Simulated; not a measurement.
**Cost against accuracy in the optics of MnS2 (model structure)**

Settings are changed, step by step, from a base run on MnS2 (model structure). The structure is a model built here, which may or may not match a known phase.

Calculated with an electronic-structure code; DFT, PBE+U, plane-wave PAW, default files, scalar-relativistic, independent-particle optical response without local fields.

### Step 1. The starting structure

The cell holds 3 atoms: 1 Mn and 2 S. Cell: a = 3.597 Å, b = 3.597 Å, c = 28.577 Å, α = 90.0°, β = 90.0°, γ = 60.0°. All O replaced by S in a single layer of MnO2. Vacuum lies along c. The height across the vacuum is the one that the program set for its solve, not the one typed.

### Step 2. Relaxation

Spectra hang on bond lengths, so the cell is first brought to its minimum.

This step: DFT, PBE+U, plane-wave PAW, default files, scalar-relativistic, relaxation.

input.yaml reads:

```yaml
crystal:
  lattice:
    - [3.59691489, 0.0, 0.0]
    - [1.79845744, 3.11501967, 0.0]
    - [0.0, 0.0, 17.89689073]
  atoms:
    - { symbol: Mn, position: [0.66666667, 0.66666667, 0.5], spin: 4.0 }
    - { symbol: S, position: [0.0, 0.0, 0.56672283] }
    - { symbol: S, position: [0.33333333, 0.33333333, 0.43327717] }
  periodic: [true, true, false]
magnetization:
  spin_polarized: true
kpoints:
  mp_grid: { grid: [9, 9, 1] }
scf:
  occupations: { method: fermi_dirac, width: 0.05 }
hamiltonian:
  xc: pbe
  pseudopotentials: { kind: paw }
  hubbard: [{ species: Mn, l: d, u_eff: 3.9 }]
output:
  forces: true
  stress: true
relax:
  f_tol: 0.02
  max_steps: 50
  cell: {}
```

On the command line:

```console
$ dft run input.yaml --threads 4 --pin off --max-ram 8192MiB --backend cpu --events-out ev --progress --plain --runs-dir out
```

Numbers of over 12 decimals in the logs are rounded to 6 here.

Output:

```text
[...]
cell:  # Å, volume = 302.6741 Å³
    - [3.497177, 2.806705386697622e-9, 0]
    - [1.748589, 3.028644, 0]
    - [0, 0, 28.576525]
  atoms:
    - { symbol: Mn, position: [0.666667, 0.666667, 0.313140] }
    - { symbol: S, position: [4.039880894032767e-18, 0, 0.358893] }
    - { symbol: S, position: [0.333333, 0.333333, 0.267386] }
[key lines of the parts left out:]
SCF converged after 8 iterations
Magnetization: 3.0000 μB (15.0000 up, 12.0000 down)
Free energy (F): -5702.443856 eV
Fermi energy:    -5.878209 eV
P = ½ c Tr σ = -0.0254 N/m
```

Run time: 12 s. Hardware: 4 threads of Intel Xeon 6975P-C (Granite Rapids), shared host; peak memory 0.79 GiB; 43 s of CPU time.

With the open boundary the program solves in a cell lengthened to 28.6 Å along the normal; volumes below are of that cell.

The steps of the relaxation:

| step | energy less that of the first step (eV) | largest force component (eV/Å) | volume (Å³) |
| --- | --- | --- | --- |
| 1 | 0.0000 | 0.6209 | 320.18 |
| 2 | -0.0733 | 0.0691 | 308.33 |
| 3 | -0.0763 | 0.0595 | 305.52 |
| 4 | -0.0781 | 0.0182 | 302.67 |
| 5* | -0.0776 | 0.0180 | 302.67 |
| 5* | -0.0776 | 0.0180 | 302.67 |

Relaxation steps marked * repeat the geometry before them on a plane-wave basis chosen anew for their cell, so energy and pressure can jump there.

Forces are held to the 12 operations that the run works with; a distortion that breaks them can't arise in this run.

| cell as run | before | after | change |
| --- | --- | --- | --- |
| a (Å) | 3.597 | 3.497 | -2.8 % |
| b (Å) | 3.597 | 3.497 | -2.8 % |

The atoms that moved most (Å, along periodic axes as changes of fractional coordinates times the final cell, across vacuum about the mean position):

| atom | dx | dy | dz | length |
| --- | --- | --- | --- | --- |
| S3 | 0.000 | 0.000 | -0.113 | 0.113 |
| S2 | 0.000 | 0.000 | 0.113 | 0.113 |

The relaxed structure:

```xyz
3
Lattice="3.4972 0.0000 0.0000 1.7486 3.0286 0.0000 0.0000 0.0000 28.5765" Properties=species:S:1:pos:R:3
Mn    3.4972    2.0191    8.9484
S     0.0000    0.0000   10.2559
S     1.7486    1.0095    7.6410
```

The relaxation ends with a largest force component of 0.018 eV/Å.

### Step 3. Spectrum

With the density converged, the vertical transitions are summed over the zone.

This step: DFT, PBE+U, plane-wave PAW, default files, scalar-relativistic, independent-particle optical response without local fields.

input.yaml, the sections that differ from step 2:

```yaml
crystal:
  lattice:
    - [3.4971771198, 2.8e-09, 0.0]
    - [1.7485885575, 3.0286442287, 0.0]
    - [0.0, 0.0, 17.61]
  atoms:
    - { symbol: Mn, position: [0.6666666667, 0.6666666667, 0.5], spin: 4.0 }
    - { symbol: S, position: [0.0, 0.0, 0.5742464833] }
    - { symbol: S, position: [0.3333333333, 0.3333333333, 0.4257535167] }
scf:
  occupations: { method: gaussian, width: 0.02 }
output:
  optics:
    e_range: [0, 10]
    de: 0.05
    sigma: 0.1
    nscf_kmesh: { grid: [15, 15, 1] }
    bands: { spectra_wanted_up_to: 10 }
# magnetization, kpoints, hamiltonian: as in step 2
# relax: removed
```

Output:

```text
[...]
Crystal: 3 atoms, lattice volume = 186.520 Å³
Basis set: ecut = 420 eV, 3629 PW (Γ)
Bands: 20, of which v1, the nominal top of the filled ones, is band 14 counted from 1 (13 counted from 0)
[...]
k-points: 12 of 81
[...]
SCF 1 converged in 24 iterations: F = -5702.442854 eV  dr2 = 1.24e-12
[...]
SCF converged after 24 iterations
Magnetization: 3.0000 μB (15.0000 up, 12.0000 down)
[...]
Free energy (F): -5702.442854 eV
[...]
Fermi energy:    -1.761885 eV
[...]
(head of the table of spectra)
# eps_inf(xx yy zz) = 10.026426 10.026426 3.798002
# eps_inf_bands = all
# eps_inf_summed_bands(xx yy zz) = 9.995845 9.995845 3.765278
# eps_inf_completed(xx yy zz) = 10.026426 10.026426 3.798002
# k_sum = mesh_cells
# eps2_relative_error = 0.0005
# eps_inf_relative_error = 0.0040
# f_sum_n_eff(xx yy zz) = 14.994182 14.994182 14.838836 of n_electrons = 27.000000
# f_sum_n_eff_momentum_only(xx yy zz) = 15.282157 15.282157 15.271118
# n_bands = 37
# n_bands_set_by = photon_energy
# valid_up_to_ev = 15.274834
# evaluated_top_ev = 99.500000
# all_electron_strengths = true
# band_completion = completed
# lanczos_steps = 8
# wanted_up_to_ev = 10.000000
# change_inside_cells = 0.0009 (estimated)
```

Run time: 15 s. Hardware: 4 threads; peak memory 1.2 GiB.

Numbers from this step:

```
magnetization                                         : 3.000 μB
absolute magnetization                                : 4.773 μB
site moments                                          : 3.608, -0.3223, -0.3223 μB
static polarisability along x                         : 12.65 Å
onset (0.5 % absorbance, or the direct gap if higher) : 0.6073 eV
strongest absorbance peak                             : 9.627 eV
peak absorbance                                       : 12.59 %
least direct gap on the mesh                          : 0.6073 eV
bands summed                                          : 37
spectra valid up to                                   : 15.27 eV
program's estimate of the k-sum error in Im epsilon   : 0.05 %
electrons in the f-sum                                : 14.99
```

The absorbance of the free sheet, E ∥ x or y has structure finer than the step of the table below, so its rows give means over 0.25 eV, whole bins alone (the curve runs from 0 to 10 eV). Peaks (eV: height): 1.050: 10.1, 2.600: 7.74, 3.750: 11.8, 5.400: 8.01, 7.100: 9.04, 9.650: 12.5.

The absorbance of the free sheet, E ∥ x or y by photon energy; means over each step:

photon energy (eV), absorbance of the free sheet, E ∥ x or y (%) and a bar:
```
     0.25        0.0 
     0.50        0.9 ##
     0.75        6.9 ##################
     1.00        9.4 ########################
     1.25        7.6 ###################
     1.50        6.6 #################
     1.75        5.0 #############
     2.00        5.0 #############
     2.25        6.6 #################
     2.50        7.1 ##################
     2.75        6.8 #################
     3.00        5.5 ##############
     3.25        4.7 ############
     3.50        5.3 #############
     3.75       11.0 ############################
     4.00        9.7 #########################
     4.25        7.2 ##################
     4.50        7.1 ##################
     4.75        6.2 ################
     5.00        5.7 ###############
     5.25        7.1 ##################
     5.50        7.0 ##################
     5.75        5.4 ##############
     6.00        4.2 ###########
     6.25        2.8 #######
     6.50        3.0 ########
     6.75        3.1 ########
     7.00        7.2 ##################
     7.25        8.0 ####################
     7.50        6.7 #################
     7.75        6.8 #################
     8.00        7.8 ####################
     8.25        8.7 ######################
     8.50        9.3 ########################
     8.75       10.1 ##########################
     9.00       10.8 ###########################
     9.25       10.8 ###########################
     9.50       11.8 ##############################
     9.75       11.4 #############################
```

### Step 4. Functional PBEsol

The cell stays as it is, so only the potential changes with the functional.

This step: DFT, PBEsol+U, plane-wave PAW, default files, scalar-relativistic, independent-particle optical response without local fields.

input.yaml, as its differences from that of step 3:

```diff
@@ -16,3 +16,3 @@
 hamiltonian:
-  xc: pbe
+  xc: pbesol
   pseudopotentials: { kind: paw }
```

Output:

```text
[...]
Crystal: 3 atoms, lattice volume = 186.520 Å³
Basis set: ecut = 420 eV, 3629 PW (Γ)
Bands: 20, of which v1, the nominal top of the filled ones, is band 14 counted from 1 (13 counted from 0)
[...]
k-points: 12 of 81
[...]
SCF 1 converged in 24 iterations: F = -5637.843730 eV  dr2 = 8.56e-12
[...]
SCF converged after 24 iterations
Magnetization: 3.0000 μB (15.0000 up, 12.0000 down)
[...]
Free energy (F): -5637.843730 eV
[...]
Fermi energy:    -1.802935 eV
[...]
(head of the table of spectra)
# eps_inf(xx yy zz) = 10.361099 10.361099 3.799301
# eps_inf_bands = all
# eps_inf_summed_bands(xx yy zz) = 10.330836 10.330836 3.767005
# eps_inf_completed(xx yy zz) = 10.361099 10.361099 3.799301
# k_sum = mesh_cells
# eps2_relative_error = 0.0005
# eps_inf_relative_error = 0.0040
# f_sum_n_eff(xx yy zz) = 15.029353 15.029353 14.880616 of n_electrons = 27.000000
# f_sum_n_eff_momentum_only(xx yy zz) = 15.328628 15.328628 15.332305
# n_bands = 37
# n_bands_set_by = photon_energy
# valid_up_to_ev = 15.089780
# evaluated_top_ev = 99.200000
# all_electron_strengths = true
# band_completion = completed
# lanczos_steps = 8
# wanted_up_to_ev = 10.000000
# change_inside_cells = 0.0008 (estimated)
```

Wall time 16 s (4 threads); peak memory 1.1 GiB; 61 s of CPU time.

Read-outs, printed or worked out from the files:

```
absolute magnetization                                : 4.754 μB
site moments                                          : 3.597, -0.3191, -0.3191 μB
static polarisability along x                         : 13.12 Å
onset (0.5 % absorbance, or the direct gap if higher) : 0.5905 eV
strongest absorbance peak                             : 9.509 eV
peak absorbance                                       : 12.24 %
least direct gap on the mesh                          : 0.5905 eV
spectra valid up to                                   : 15.09 eV
electrons in the f-sum                                : 15.03
```

The absorbance of the free sheet has structure finer than the step of the table below, so its rows give means over 0.5 eV, whole bins alone (the curve runs from 0 to 10 eV). Peaks (eV: height): base run 1.05: 10.1, 2.60: 7.74, 3.75: 11.8, 5.40: 8.01, 7.10: 9.04, 9.65: 12.5; functional PBEsol 1.05: 10.3, 2.60: 7.82, 3.70: 12.0, 5.40: 7.96, 7.05: 9.55, 9.50: 12.2.

The runs together. The absorbance of the free sheet by photon energy; means over each step:

| photon energy (eV) | base run (%) | functional PBEsol (%) |
| --- | --- | --- |
| 0.5 | 1.85 | 2.12 |
| 1.0 | 8.85 | 8.89 |
| 1.5 | 6.34 | 6.24 |
| 2.0 | 5.33 | 5.28 |
| 2.5 | 7.09 | 7.37 |
| 3.0 | 5.59 | 5.81 |
| 3.5 | 6.37 | 7.05 |
| 4.0 | 9.52 | 8.98 |
| 4.5 | 7.09 | 7.11 |
| 5.0 | 5.85 | 5.83 |
| 5.5 | 6.74 | 6.76 |
| 6.0 | 4.24 | 4.36 |
| 6.5 | 2.88 | 3.02 |
| 7.0 | 6.61 | 7.41 |
| 7.5 | 6.89 | 6.97 |
| 8.0 | 7.71 | 8.35 |
| 8.5 | 9.40 | 9.90 |
| 9.0 | 10.7 | 11.0 |
| 9.5 | 11.7 | 11.6 |

The static polarisability goes from 12.6 to 13.1 Å, the least direct gap goes from 0.607 to 0.590 eV and the onset goes from 0.607 to 0.590 eV, at about the same cost.

### Step 5. Settings drawn wide

A setting or two is moved away from the usual value to see whether the spectrum cares.

This step: DFT, PBE+U, plane-wave PAW, default files, scalar-relativistic, independent-particle optical response without local fields.

input.yaml, the sections that differ from step 4:

```yaml
crystal:
  lattice:
    - [3.4971771198, 2.8e-09, 0.0]
    - [1.7485885575, 3.0286442287, 0.0]
    - [0.0, 0.0, 17.61]
  atoms:
    - { symbol: Mn, position: [0.6666666667, 0.6666666667, 0.5], spin: 4.0 }
    - { symbol: S, position: [0.0, 0.0, 0.5742464833], spin: 1.0 }
    - { symbol: S, position: [0.3333333333, 0.3333333333, 0.4257535167], spin: 1.0 }
hamiltonian:
  xc: pbe
  pseudopotentials: { kind: paw }
  hubbard: [{ species: Mn, l: d, u_eff: 3.9 }]
# magnetization, kpoints, scf, output: as in step 4
```

Output:

```text
[...]
Crystal: 3 atoms, lattice volume = 186.520 Å³
Basis set: ecut = 420 eV, 3629 PW (Γ)
Bands: 21, of which v1, the nominal top of the filled ones, is band 14 counted from 1 (13 counted from 0)
[...]
k-points: 12 of 81
[...]
SCF 1 converged in 19 iterations: F = -5702.442854 eV  dr2 = 2.03e-12
[...]
SCF converged after 19 iterations
Magnetization: 3.0000 μB (15.0000 up, 12.0000 down)
[...]
Free energy (F): -5702.442854 eV
[...]
Fermi energy:    -1.761886 eV
[...]
(head of the table of spectra)
# eps_inf(xx yy zz) = 10.026423 10.026423 3.798001
# eps_inf_bands = all
# eps_inf_summed_bands(xx yy zz) = 9.995842 9.995842 3.765278
# eps_inf_completed(xx yy zz) = 10.026423 10.026423 3.798001
# k_sum = mesh_cells
# eps2_relative_error = 0.0005
# eps_inf_relative_error = 0.0040
# f_sum_n_eff(xx yy zz) = 14.994182 14.994182 14.838836 of n_electrons = 27.000000
# f_sum_n_eff_momentum_only(xx yy zz) = 15.282157 15.282157 15.271119
# n_bands = 37
# n_bands_set_by = photon_energy
# valid_up_to_ev = 15.274836
# evaluated_top_ev = 99.500000
# all_electron_strengths = true
# band_completion = completed
# lanczos_steps = 8
# wanted_up_to_ev = 10.000000
# change_inside_cells = 0.0009 (estimated)
```

The job ended after 15 s (4 threads; peak memory 1.2 GiB).

Read-outs, printed or worked out from the files:

| Property | Result |
| --- | --- |
| absolute magnetization | 4.773 μB |
| site moments | 3.608, -0.3223, -0.3223 μB |
| static polarisability along x | 12.65 Å |
| onset (0.5 % absorbance, or the direct gap if higher) | 0.6073 eV |
| strongest absorbance peak | 9.627 eV |
| peak absorbance | 12.59 % |
| least direct gap on the mesh | 0.6073 eV |
| spectra valid up to | 15.27 eV |
| electrons in the f-sum | 14.99 |

The absorbance of the free sheet has structure finer than the step of the table below, so its rows give means over 0.25 eV, whole bins alone (the curve runs from 0 to 10 eV). Peaks (eV: height): base run 1.050: 10.1, 2.600: 7.74, 3.750: 11.8, 5.400: 8.01, 7.100: 9.04, 9.650: 12.5; settings drawn wide 1.050: 10.1, 2.600: 7.74, 3.750: 11.8, 5.400: 8.01, 7.100: 9.04, 9.650: 12.5.

The runs together. Absorbance of the free sheet against photon energy; means over each step:

| photon energy (eV) | base run (%) | settings drawn wide (%) |
| --- | --- | --- |
| 0.25 | 3.9e-4 | 3.9e-4 |
| 0.50 | 0.891 | 0.891 |
| 0.75 | 6.94 | 6.94 |
| 1.00 | 9.43 | 9.43 |
| 1.25 | 7.62 | 7.62 |
| 1.50 | 6.59 | 6.59 |
| 1.75 | 5.01 | 5.01 |
| 2.00 | 5.00 | 5.00 |
| 2.25 | 6.64 | 6.64 |
| 2.50 | 7.13 | 7.13 |
| 2.75 | 6.77 | 6.77 |
| 3.00 | 5.52 | 5.52 |
| 3.25 | 4.74 | 4.74 |
| 3.50 | 5.26 | 5.26 |
| 3.75 | 11.0 | 11.0 |
| 4.00 | 9.66 | 9.66 |
| 4.25 | 7.15 | 7.15 |
| 4.50 | 7.15 | 7.15 |
| 4.75 | 6.24 | 6.24 |
| 5.00 | 5.74 | 5.74 |
| 5.25 | 7.10 | 7.10 |
| 5.50 | 7.05 | 7.05 |
| 5.75 | 5.38 | 5.38 |
| 6.00 | 4.23 | 4.23 |
| 6.25 | 2.83 | 2.83 |
| 6.50 | 3.01 | 3.01 |
| 6.75 | 3.14 | 3.14 |
| 7.00 | 7.21 | 7.21 |
| 7.25 | 8.05 | 8.05 |
| 7.50 | 6.69 | 6.69 |
| 7.75 | 6.82 | 6.82 |
| 8.00 | 7.77 | 7.77 |
| 8.25 | 8.70 | 8.70 |
| 8.50 | 9.34 | 9.34 |
| 8.75 | 10.1 | 10.1 |
| 9.00 | 10.8 | 10.8 |
| 9.25 | 10.8 | 10.8 |
| 9.50 | 11.8 | 11.8 |
| 9.75 | 11.4 | 11.4 |

The static polarisability stays at 12.6 Å, the least direct gap stays at 0.607 eV and the onset stays at 0.607 eV, at about the same cost.

### Step 6. Another setting tried

In this try the input is made faulty on purpose, to show what that does.

input.yaml, the sections that differ from step 5:

```yaml
crystal:
  lattice:
    - [3.4971771198, 2.8e-09, 0.0]
    - [1.7485885575, 3.0286442287, 0.0]
    - [0.0, 0.0, 17.61]
  atoms:
    - { symbol: Mn, position: [0.6666666667, 0.6666666667, 0.5], spin: 4.0 }
    - { symbol: S, position: [0.0, 0.0, 0.5742464833] }
    - { symbol: S, position: [0.3333333333, 0.3333333333, 0.4257535167] }
scf:
  occupations: { method: gaussian, width: 0.02 }
  max_iter: 60
output:
  optics:
    e_range: [0, 10]
    de: 0.05
    sigma: 0.1
    nscf_kmesh: { grid: [15, 15, 1] }
    bands: { spectra_wanted_up_to: 10 }
    scheme: cold
# magnetization, kpoints, hamiltonian: as in step 5
```

Output:

```text
Error: YAML parse error: error: line 28 column 13: output.optics.scheme: cold is refused: its kernel is skewed, so a line and its antiresonant partner do not cancel as a pair of levels closes, which can overweight such pairs tenfold and more. Type one of fermi_dirac, gaussian, methfessel_paxton (the default is gaussian). cold is still served as scf.occupations.method
  --> <input>:28:13
   |
26 |     nscf_kmesh: { grid: [15, 15, 1] }
27 |     bands: { spectra_wanted_up_to: 10 }
28 |     scheme: cold
```

The job ended after 0.02 s (4 threads; peak memory 0.031 GiB).

The run ended with an error.

The fault put into the input: cold smearing asked as the line shape (output.optics.scheme = "cold").

The base run's input doesn't have this fault.

[end of part 1 of 2]

[Logs are printed without paths, hosts, clocks, repeated set-up lines and the standing remarks that a program may print on its own settings, such as how far it seeks lower states.]

[Hosts, paths, dates, database ids (printed as entryN), source tags and the programs' standing remarks are cut or masked in the printed files.]
